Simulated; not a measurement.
# Charge state 0 of Mg_Si in SiC (F-43m), part 2 of 2

Aim: the structure, spin and electronic states of Mg_Si in SiC (F-43m) with charge 0. The model is a cell of 54 host atoms with 1 Si taken out and 1 Mg put in.

Plane-wave PAW DFT, r2SCAN; relaxation and single points of a defect supercell.

So far: Set-up; Relaxing the atoms, r2SCAN.

**3. Single point**

Level of this step: plane-wave PAW DFT, r2SCAN; single point of a neutral defect supercell on the structure relaxed with r2SCAN; PAW set soft_1.

This run also reports how far each state near the gap is spread.

File q0.point/input.yaml:

```yaml
crystal:
  checkpoint: "../q0.relax.run"
  host: checkpoint
basis:
  ecutwfc: 500
  xc_grid: 2
hamiltonian:
  xc: r2scan
  pseudopotentials: { kind: paw, paw: { folder: soft_1 } }
kpoints:
  mp_grid: { grid: [2, 2, 2], shift: [0.5, 0.5, 0.5] }
scf:
  occupations: { method: fixed }
  max_iter: 80
output:
  forces: true
  eigenvalues: true
  charged_corrections:
    epsilon: 7.06
    static_epsilon: 10.43
    defect_position: [0.333333, 0.666667, 0.666667]
  eigenstates: { localisation: true }
  populations: true
  band_densities: [{ bands: [v1, v1] }, { bands: [c1, c1] }]
  write_density: true
  write_potential: true
  volumetric_format: npy
checkpoint:
  read: "../q0.relax.run"
  write: "../q0.point.run"
  compress: false
  write_wavefunctions: false
  write_every: 100000
```

Launch:

```
> dft run input.yaml --threads 4 --pin off --max-ram 7536MiB --backend cpu --events-out ev --progress --plain --runs-dir out
```

Numbers of over 12 decimals in the logs are rounded to 6 here.

Output:

```text
[...]
crystal.checkpoint: the structure is that of <dir>, a `relax` run, at its step 6: its result, under r2scan at a charge of 0 e; 54 atoms read, 0 with a starting moment; crystal.structure_sha256 for this input is
[...]
Crystal: 54 atoms, lattice volume = 558.142 Å³
Basis set: ecut = 500 eV, 14163 PW (Γ), exchange–correlation on 144×144×144 points (8 copies of the dense FFT grid, shifted against one another)
Bands: 165, of which v1, the nominal top of the filled ones, is band 111 counted from 1 (110 counted from 0)
Symmetry: 1 space group operations
[...]
k-points: 4 of 8 (time reversal used)
[...]
Stability of the state it starts from, as read at its close in the unpolarized treatment: read negative in part (Ritz values of 1 − χ₀K, real part plus size of imaginary part, from -230 to 519, by its mixing steps under no symmetry)
[...]
SCF iter   1: F=—  HF=-25348.528888 eV  |F-HF|=—  |Δ(HF+E_count)|=         —  Δρ=2.33e-6  dr2=6.44e-8  dr2_τ=1.29e-9  ethr=9.17e-11  ⟨swp⟩=3.0  Hψ=1545  notcnv=0
[...]
SCF iter   4: F=-25348.528888 eV  HF=-25348.528888 eV  |F-HF|=4.26e-9  |Δ(HF+E_count)|=   3.26e-9  Δρ=6.48e-7  dr2=5.08e-9  dr2_τ=1.14e-10  ethr=2.90e-11  ⟨swp⟩=6.8  Hψ=3227  notcnv=0
SCF 1 converged in 4 iterations: F = -25348.528888 eV  dr2 = 5.08e-9
[...]
SCF converged after 4 iterations
Free energy (F): -25348.528888 eV
[...]
Internal energy: -25348.528888 eV  (E = F + TS)
E sigma→0 (E₀):  -25348.528888 eV
Fermi energy:    9.717849 eV
[...]
--- Forces (eV/Å), atoms counted from 1 ---
  atom   1  Si     0.00209352     0.00515259     0.00010409
  atom   2  C     -0.00330633     0.00213150     0.00269962
  [... 10 atoms left out ...]
  atom  13  Si    -0.01051819     0.01044427    -0.00266432
  [... 4 atoms left out ...]
  atom  18  C     -0.01918496    -0.00206810    -0.00316721
  [... 4 atoms left out ...]
  atom  23  Si    -0.00159975    -0.01039980     0.00654786
  [... 1 atom left out ...]
  atom  25  Si    -0.00651106     0.00277869    -0.00083977
  [... 4 atoms left out ...]
  atom  30  C      0.01203730     0.00321185    -0.00250259
  atom  31  Si     0.00415841     0.01689066     0.00536313
  [... 2 atoms left out ...]
  atom  34  C      0.00973439    -0.00048009     0.01104385
  atom  35  Mg     0.00303238    -0.00540615    -0.01335206
  atom  36  C     -0.01065323     0.01140763     0.01063780
  [... 16 atoms left out ...]
  atom  53  Si    -0.00244828     0.00679280     0.00089639
  [... 1 atom left out ...]
  max |Σ_I F_I| component: 9.57e-3 eV/Å
--- Band table (eV) ---
[...]
[... further k-points left out ...]
--- Löwdin populations: 54 sites ---
  site symbol       q [e]
     0     Si      2.9462
     1      C      4.9654
  [... 10 atoms left out ...]
    12     Si      2.9584
  [... 4 atoms left out ...]
    17      C      5.0725
  [... 4 atoms left out ...]
    22     Si      2.9515
  [... 1 atom left out ...]
    24     Si      2.9634
  [... 4 atoms left out ...]
    29      C      5.0632
    30     Si      2.9523
  [... 2 atoms left out ...]
    33      C      5.0716
    34     Mg      8.4493
    35      C      5.2162
  [... 16 atoms left out ...]
    52     Si      2.9559
  [... 1 atom left out ...]
  spilling = 0.010054 (of n_electrons = 222.000000)
--- Band densities, each state counted as filled ---
  window                                       electrons  max residual (eV)  cut levels
  bands: [v1, v1]                               2.000000             2.1e-6           1
  bands: [c1, c1]                               2.000000             2.1e-6           1
```

It took 36 s on 4 threads of Arm Neoverse V1, shared host; peak memory 2.4 GiB; 2.3 min of CPU time.

The column dr2 measures how far the density is from self-consistency, as an energy; F and HF (Harris–Foulkes) agree once it is small.

From eigenstates.tsv, first k-point; energies on the run's zero. The participation number counts the atoms that a state is spread over, of 54; bands count from 0.

```tsv
spin	band	energy (eV)	occupation	participation	largest share on	share
both	105	8.587	2.00	34.2	C12	0.06
both	106	8.589	2.00	34.1	C28	0.06
both	107	9.021	2.00	31.8	C10	0.06
both	108	9.022	2.00	31.8	C10	0.06
both	109	9.401	2.00	6.0	C36	0.37
both	110	9.718	2.00	11.0	C18	0.18
both	111	9.719	0.00	11.1	C30	0.20
both	112	12.245	0.00	49.3	Si9	0.03
both	113	12.268	0.00	49.1	Si9	0.03
both	114	12.270	0.00	49.1	Si9	0.03
both	115	13.025	0.00	49.1	Si31	0.03
```

Löwdin populations of the atoms near the centre, and their excess over far atoms of the same element, which can also hold differences between inequivalent host sites (the log counts sites from 0):

```tsv
atom	distance from the centre (Å)	electrons	excess
Mg35	0.01	8.449	-
C36	2.04	5.216	0.259
C18	2.09	5.073	0.115
C30	2.10	5.063	0.106
C34	2.11	5.072	0.114
Si31	3.07	2.952	0.006
Si53	3.07	2.956	0.010
Si23	3.07	2.951	0.005
```

Smooth density of the highest filled band in the ac plane at fractional y = 0.667, through the centre, with atoms of Si and Mg within 0.45 Å of it.

Values in units of 1e-2 Å⁻³, 13 rows by 16 columns, each cell a mean:
```
0.2 0.2 0.1 0.1 0.2 0.2 0.5 0.5 0.2 0.1 0.1 0.1 0.1 0.1 0.1 0.2
0.6 0.5 0.7 0.4 0.8 1.5 0.9 1.4 1.0 0.2 0.3 0.3 0.4 0.3 0.1 0.6
0.9 1.1 2.7 1.3 0.9 3.9 7.5 3.1 1.4 0.8 0.5 1.6 0.9 1.2 0.6 0.5
0.5 0.6 2.3 2.0 0.8 1.4 6.4 7.8 1.8 0.6 0.3 1.8 1.7 0.8 1.2 0.4
0.1 0.2 0.4 0.7 0.6 1.3 1.2 2.3 1.7 0.4 0.1 0.3 0.6 0.3 0.3 0.2
0.1 0.1 0.1 0.1 0.3 0.9 1.4 0.8 0.4 0.2 0.0 0.2 0.1 0.0 0.0 0.0
0.1 0.1 0.0 0.0 0.2 1.0 2.9 2.8 0.9 0.2 0.0 0.2 0.2 0.1 0.0 0.0
0.0 0.1 0.1 0.1 0.1 0.3 0.8 1.2 0.7 0.3 0.1 0.1 0.2 0.1 0.0 0.0
0.0 0.0 0.1 0.1 0.1 0.1 0.6 1.1 0.9 0.5 0.1 0.1 0.1 0.1 0.0 0.0
0.0 0.0 0.0 0.0 0.1 0.5 0.8 0.5 0.4 0.3 0.2 0.5 0.3 0.0 0.0 0.0
0.1 0.1 0.1 0.0 0.1 0.5 1.2 1.3 0.4 0.1 0.3 0.9 0.8 0.3 0.1 0.0
0.1 0.2 0.3 0.2 0.2 1.1 1.8 1.1 0.5 0.2 0.1 0.4 0.5 0.8 0.5 0.1
0.1 0.1 0.1 0.2 0.1 0.5 1.5 1.4 0.4 0.1 0.0 0.1 0.2 0.6 0.6 0.2
```
Columns run along a (9.2 Å), rows up along c (9.2 Å). Atoms in or near the plane, at fractional coordinates: Si at (0.00, 0.00), Si at (0.00, 0.33), Si at (0.00, 0.67), Si at (0.34, 0.00), Si at (0.33, 0.33), Mg at (0.33, 0.67), Si at (0.67, 0.00), Si at (0.67, 0.33), Si at (0.66, 0.67).

Smooth density of the lowest empty band in the ac plane at fractional y = 0.667, through the centre, with atoms of Si and Mg within 0.45 Å of it.

Ten steps, logarithmic in the rise over the least value, from '0' (0.000 Å⁻³) to '9' (0.074 Å⁻³), each cell a mean:
```
22100000112333210001233322
43321001233321000221110124
64444211344442101333210245
65676421345554322344431246
54798742355555433344554235
43799863246655543344566424
32689874655654442233466642
12468863564554432112345542
11345654555344321011123431
22123443555543211011001110
23200124678764310012100000
23320024689986420012210000
12332013579997531012321000
01233212457886531012322100
00023321223455432112222100
00012221112456653111111100
00000000222455553232000000
11000002454234432455310000
11100002466421102567531000
12210001356642002567642100
12221100135654212456654310
12222210124554212234576641
11111211134554321112577752
11000111013444321002456652
```
Columns run along a (9.2 Å), rows up along c (9.2 Å). Atoms in or near the plane, at fractional coordinates: Si at (0.00, 0.00), Si at (0.00, 0.33), Si at (0.00, 0.67), Si at (0.34, 0.00), Si at (0.33, 0.33), Mg at (0.33, 0.67), Si at (0.67, 0.00), Si at (0.67, 0.33), Si at (0.66, 0.67).

Valence density in the ac plane at fractional y = 0.667, through the centre, with atoms of Si and Mg within 0.45 Å of it. It is the smooth field of the valence electrons, not physical close to the nuclei.

Ten steps, logarithmic in the rise over the least value, from '0' (0 e/Å³) to '9' (20 e/Å³), each cell a mean:
```
01111111001111111001111111
22110001122110001121100011
22210000122210001222210001
23321000123321000123221001
23321000012332111123332111
23332112212333221223333211
12222126762222221123333211
01221117995111221012222210
01110004897100111011111111
12110000354100001122100011
22210000011100001222210001
22321000011110000123221001
23332111122222111123332111
23333221123333211223333211
12333221122333221123333221
01222221012222221012222210
01111111001111111001111111
12110001122110001121100001
22210000122210001122210001
23321000123321000123221001
23332111123332111123332111
23333221123333211223333211
12333221122333221123333221
01222221002222221012222210
```
Columns run along a (9.2 Å), rows up along c (9.2 Å). Atoms in or near the plane, at fractional coordinates: Si at (0.00, 0.00), Si at (0.00, 0.33), Si at (0.00, 0.67), Si at (0.34, 0.00), Si at (0.33, 0.33), Mg at (0.33, 0.67), Si at (0.67, 0.00), Si at (0.67, 0.33), Si at (0.66, 0.67).

From the caveats of place-levels on the r2SCAN run of this state at a 2×2×2 shifted mesh, each cut to its opening words:

- charge 0: the far atoms show a dipole or second moment of the defect's charge, for which the correction takes or leaves out 0.187 eV: further moments aren't read, and [...]
- charge 0: filled levels lie above empty ones at the fixed electron count

**4. Outcome**

- charge: 0
- total moment: none, the run has no spin polarisation
- energy over the lowest state of this charge, uncorrected: 0.33 eV
- energy gained in the first finished relaxation of this state as set up: 3.03 eV, from the randomly displaced start
- largest displacement from the ideal sites: 0.22 Å
- neighbours of Mg35: C 2.04, C 2.10, C 2.10, C 2.10, Si 3.07, Si 3.07, Si 3.07, Si 3.08, Si 3.08, Si 3.08, Si 3.09, Si 3.09, Si 3.09, Si 3.10 Å
- move of Mg35 off its site: 0.00 Å
- states at the filling edge: highest filled above lowest empty

**Reading.** At charge 0 the cell relaxes by 3.03 eV from its start (a figure that depends in part on that start) in its first finished relaxation; after the last one (r2SCAN) atoms stand up to 0.22 Å from the ideal sites. place-levels (r2SCAN) holds charge 0 at 2 μB (lowest) and 0 μB (0.33 eV over the lowest), and puts (+1/0) at -0.04 eV and (0/−1) at 0.80 eV above the valence top, with a gap of 1.71 eV. Another run of this charge, with another spin or start, lies 0.33 eV lower under r2SCAN at a 2×2×2 shifted mesh, so this is not the ground state. The energy fell by 3.029 eV from the randomly displaced start; against the sites as typed, C30 ends farthest off, by 0.22 Å, once the mean shift is taken out. Under r2SCAN at a 2×2×2 shifted mesh, the highest filled level lies above the lowest empty one, over k-points or spin channels, which fixed occupations don't describe. What this leaves open: r2SCAN makes the gap too small and tends to spread out bound carriers.

[Logs are printed without paths, hosts, clocks, repeated set-up lines and the standing remarks that a program may print on its own settings, such as how far it seeks lower states.]

[Hosts, paths, dates, database ids (printed as entryN), source tags and the programs' standing remarks are cut or masked in the printed files.]

[A defect's name tells the site on which it was built; relaxed atoms can leave that site.]

[For some hosts the program warned that the k-mesh of the response run may be too coarse for force constants and the static dielectric constant; such warnings are not shown here.]
